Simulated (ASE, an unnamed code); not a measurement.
# H11RhC6NClO2 (P-1) (88 atoms): cost and accuracy of settings, part 3 of 3

Aim: see how far forces, energy, pressure and gap of H11RhC6NClO2 (P-1) (88 atoms) move when the settings change, and what each change costs. A setting counts as converged where the r.m.s. difference of forces stays under 1 % of the r.m.s. force.

unnamed code; Kohn-Sham DFT, PBE+D3(BJ), PAW (set soft_2), plane waves.

The cell: 44 H, 4 Rh, 24 C, 4 N, 4 Cl and 8 O. The main run has no spin polarisation.

So far, gap on the k-mesh (eV): step 9 (what the reference run shows) 2.88.

## (10) Distances and neighbours

Bonds and neighbours are counted at the geometry of the runs.

Density 1.80 g/cm³, 11.19 Å³ an atom.

Pair distribution functions g(r), in bins of 0.2 Å:

| r (Å) | total | H-H | H-C | H-O | H-Cl | H-N | H-Rh |
| --- | --- | --- | --- | --- | --- | --- | --- |
| 1.00 | 2.67 | 0.00 | 7.80 | 0.00 | 0.00 | 8.10 | 0.00 |
| 1.20 | 1.75 | 0.00 | 4.67 | 0.00 | 0.00 | 0.00 | 0.00 |
| 1.40 | 0.47 | 0.00 | 0.00 | 0.00 | 0.00 | 0.00 | 0.00 |
| 1.60 | 0.26 | 0.00 | 0.00 | 0.00 | 0.00 | 0.00 | 0.00 |
| 1.80 | 1.26 | 4.08 | 0.00 | 0.00 | 0.00 | 0.00 | 0.00 |
| 2.00 | 0.49 | 0.00 | 0.75 | 0.00 | 0.00 | 5.70 | 0.00 |
| 2.20 | 1.13 | 0.32 | 3.23 | 0.00 | 0.00 | 2.44 | 0.00 |
| 2.40 | 1.20 | 3.56 | 0.00 | 0.00 | 1.50 | 0.00 | 0.00 |
| 2.60 | 0.73 | 0.85 | 0.90 | 0.16 | 1.25 | 1.25 | 1.31 |
| 2.80 | 0.76 | 0.94 | 0.39 | 1.13 | 0.00 | 3.49 | 2.28 |
| 3.00 | 1.20 | 2.46 | 0.46 | 0.86 | 2.92 | 0.00 | 0.00 |
| 3.20 | 0.91 | 0.64 | 0.93 | 2.41 | 2.67 | 0.00 | 1.47 |
| 3.40 | 0.72 | 0.21 | 0.47 | 0.20 | 2.33 | 1.53 | 0.96 |
| 3.60 | 1.24 | 1.20 | 1.50 | 0.42 | 2.06 | 0.00 | 1.39 |
| 3.80 | 1.08 | 0.89 | 1.13 | 0.54 | 1.26 | 0.59 | 0.61 |
| 4.00 | 0.98 | 0.84 | 0.80 | 0.00 | 0.00 | 0.00 | 1.11 |
| 4.20 | 0.96 | 0.87 | 1.07 | 0.56 | 2.04 | 0.76 | 0.49 |
| 4.40 | 1.18 | 1.10 | 1.23 | 1.89 | 0.00 | 1.47 | 1.39 |
| 4.60 | 0.80 | 0.72 | 0.95 | 1.06 | 1.65 | 0.95 | 0.84 |
| 4.80 | 0.91 | 0.95 | 0.45 | 1.31 | 2.78 | 0.59 | 1.16 |
| 5.00 | 0.85 | 0.55 | 0.96 | 0.68 | 0.98 | 1.34 | 2.07 |
| 5.20 | 0.97 | 1.12 | 0.80 | 0.81 | 1.65 | 0.92 | 0.67 |
| 5.40 | 1.35 | 1.67 | 1.13 | 1.48 | 0.91 | 0.53 | 1.59 |
| 5.60 | 1.02 | 1.34 | 1.12 | 0.88 | 0.85 | 1.21 | 0.00 |
| 5.80 | 1.10 | 0.89 | 1.64 | 1.29 | 0.45 | 1.73 | 0.53 |
| 6.00 | 0.93 | 0.78 | 0.96 | 0.80 | 0.56 | 2.21 | 1.12 |
| 6.20 | 0.89 | 0.87 | 0.96 | 0.92 | 1.15 | 1.44 | 0.81 |
| 6.40 | 0.93 | 0.94 | 0.71 | 0.71 | 1.03 | 1.14 | 1.25 |

Bonds by pair of elements; cutoffs follow the first minimum of g(r), held within bounds set by covalent radii, and pairs that aren't listed don't count as bonded:

| pair A-B | cutoff (Å) | bonds | mean length (Å) | spread (Å) | shortest (Å) | B about A | A about B |
| --- | --- | --- | --- | --- | --- | --- | --- |
| H-C | 1.34 | 40 | 1.09 | 0.027 | 1.03 | 0.909 | 1.67 |
| H-N | 1.27 | 4 | 1.04 | 0.019 | 1.01 | 0.091 | 1 |
| C-C | 1.85 | 8 | 1.51 | 0.031 | 1.45 | 0.667 | 0.667 |
| C-O | 1.56 | 8 | 1.12 | 0.017 | 1.09 | 0.333 | 1 |
| C-N | 1.79 | 8 | 1.47 | 0.017 | 1.44 | 0.333 | 2 |
| C-Rh | 2.55 | 8 | 1.85 | 0.029 | 1.80 | 0.333 | 2 |
| Cl-Rh | 2.85 | 4 | 2.37 | 0.041 | 2.31 | 1 | 1 |
| N-Rh | 2.58 | 4 | 2.12 | 0.037 | 2.07 | 1 | 1 |

How many atoms have how many bonded neighbours:

| element | mean | 1 | 2 | 4 |
| --- | --- | --- | --- | --- |
| C | 3.33 | 0 | 8 | 16 |
| Cl | 1 | 4 | 0 | 0 |
| H | 1 | 44 | 0 | 0 |
| N | 4 | 0 | 0 | 4 |
| O | 1 | 8 | 0 | 0 |
| Rh | 4 | 0 | 0 | 4 |

Bond angles (no mean is given where the spread exceeds 20°):

| angle | count | mean (°) | spread (°) |
| --- | --- | --- | --- |
| C-C-H | 40 | 109 | 1.8 |
| H-C-H | 32 | 109 | 1.7 |
| H-C-N | 16 | 109 | 2.2 |
| C-C-N | 8 | 112 | 1.5 |
| C-N-H | 8 | 103 | 2.3 |

Bond length by coordination (bonds to H left out):

| element | coordination | atoms | mean bond length (Å) |
| --- | --- | --- | --- |
| C | 2 | 8 | 1.48 |
| C | 4 | 16 | 1.50 |

With the cutoffs above, 67 % of C atoms have 4, all Cl atoms have 1, all H atoms have 1 and all N atoms have 4 bonded neighbours. The C-C-H angle averages 109° with a spread of 1.8°.

Local excerpt of 8 atoms (numbers count through the whole input) about O88, which bears the longest force; x, y, z are measured from there.

| atom | x | y | z | distance (Å) | bonds | Löwdin charge (e) | Fx | Fy | Fz (eV/Å) |
| --- | --- | --- | --- | --- | --- | --- | --- | --- | --- |
| O88 | 0.00 | 0.00 | 0.00 | 0.00 | 1 | -0.13 | -1.57 | 4.51 | -6.24 |
| C72 | 0.22 | -0.63 | 0.87 | 1.09 | 2 | 0.26 | 1.46 | -4.19 | 5.74 |
| H55 | 1.63 | 0.92 | -1.95 | 2.70 | 1 | 0.20 | 0.47 | -0.68 | 0.96 |
| H53 | 0.28 | -1.85 | -2.09 | 2.80 | 1 | 0.17 | 0.09 | -0.33 | -0.35 |
| Rh68 | 0.61 | -1.66 | 2.31 | 2.91 | 4 | 0.37 | 0.30 | -0.54 | 1.28 |
| H59 | -0.50 | 2.05 | -2.23 | 3.06 | 1 | 0.20 | -1.01 | 1.25 | 1.70 |
| H61 | -0.49 | 0.48 | -3.03 | 3.10 | 1 | 0.19 | -0.06 | 0.67 | -0.06 |
| O87 | 1.79 | 2.43 | 0.81 | 3.12 | 1 | -0.12 | 1.07 | -3.26 | 4.39 |

The column of bonds counts only the pairs H-C within 1.34 Å, H-N within 1.27 Å, C-C within 1.85 Å, C-O within 1.56 Å, C-N within 1.79 Å, C-Rh within 2.55 Å, Cl-Rh within 2.85 Å, N-Rh within 2.58 Å; other neighbours, such as metal atoms beside each other in a compound, aren't counted, and periodic images can show an atom twice.

## (11) What came out

```
free energy per atom                             : -485.6860 eV/atom
density                                          : 1.805 g/cm³
pressure                                         : 3.272 GPa
r.m.s. force component                           : 1.404 eV/Å
gap (highest filled to lowest empty level) : 2.879 eV
wall time of the 5 DFT runs                      : 11 min
```

What this shows: No finished run tests a higher cutoff or a denser k-mesh on its own, so convergence there is open. Of the numerical variants, support functions medium (0.84 %) stays within 1 % of the reference. Among the changes of functional, dispersion, potentials or spin set against this reference, functional r2SCAN+D3(BJ) (500 eV) moves the forces most, by 245 meV/Å r.m.s. (17 %). In energy the support functions at preset levels lie below plane waves at 420 eV. Their grid holds more waves than that cutoff, so part of the difference is likely the reference's own basis error.

The highest filled and lowest empty levels differ by 2.88 eV on the run's k-points; the mesh holds the band edges only if they fold onto it, so the gap at this level can be narrower or closed, while semilocal functionals tend to narrow gaps against experiment. Forces differ by site in this geometry: C atoms with 2 neighbours bear 4.4 eV/Å on average, against 1.9 eV/Å for those with 4. With the cutoffs above, 67 % of C atoms have 4, all Cl atoms have 1, all H atoms have 1 and all N atoms have 4 bonded neighbours.

What to keep in mind: The geometry starts from published positions, was displaced at random and isn't relaxed at this level: its force components are 1.4 eV/Å r.m.s. The stress is far from hydrostatic: its diagonal is 1.3, 4.8, 3.8 GPa, compression counted positive. The published positions, changed by the recipe (random displacements or longer bonds to H), lie far from the minimum at this level of theory. The pressure of 3.3 GPa belongs to a cell and atoms that aren't relaxed at this level.

Wall times in the study that this comes from, which may hold more runs than are used here (H11RhC6NClO2, 88 atoms), on shared hosts:

| program | run | level | k-mesh | cutoff | hardware | wall time |
| --- | --- | --- | --- | --- | --- | --- |
| ASE | building the cell | – | – | – | 1 thread of Intel Xeon at 2.80GHz (Skylake/Cascade Lake) | 1.1 s |
| unnamed code | SCF and DOS | PBE+D3(BJ) | 1×2×1 | 420 eV | 4 threads of Arm Neoverse V1 | 5.6 min |
| unnamed code | SCF and DOS | r2SCAN+D3(BJ) | 1×2×1 | 500 eV | 4 threads of Arm Neoverse V1 | 59 s |
| unnamed code | SCF and DOS | PBE+D3(BJ) | 1×2×1 | 930 eV | 4 threads of Arm Neoverse V1 | 98 s |
| unnamed code | SCF and DOS | PBE | 1×2×1 | 420 eV | 4 threads of Arm Neoverse V1 | 23 s |
| unnamed code | SCF | PBE+D3(BJ), medium-accuracy support functions | 1×2×1 | 464 eV | 4 threads of Arm Neoverse V1 | 2.3 min |

[Logs are printed without paths, hosts, clocks, repeated set-up lines and the standing remarks that a program may print on its own settings, such as how far it seeks lower states.]

[Hosts, paths, dates, database ids (printed as entryN), source tags and the programs' standing remarks are cut or masked in the printed files.]
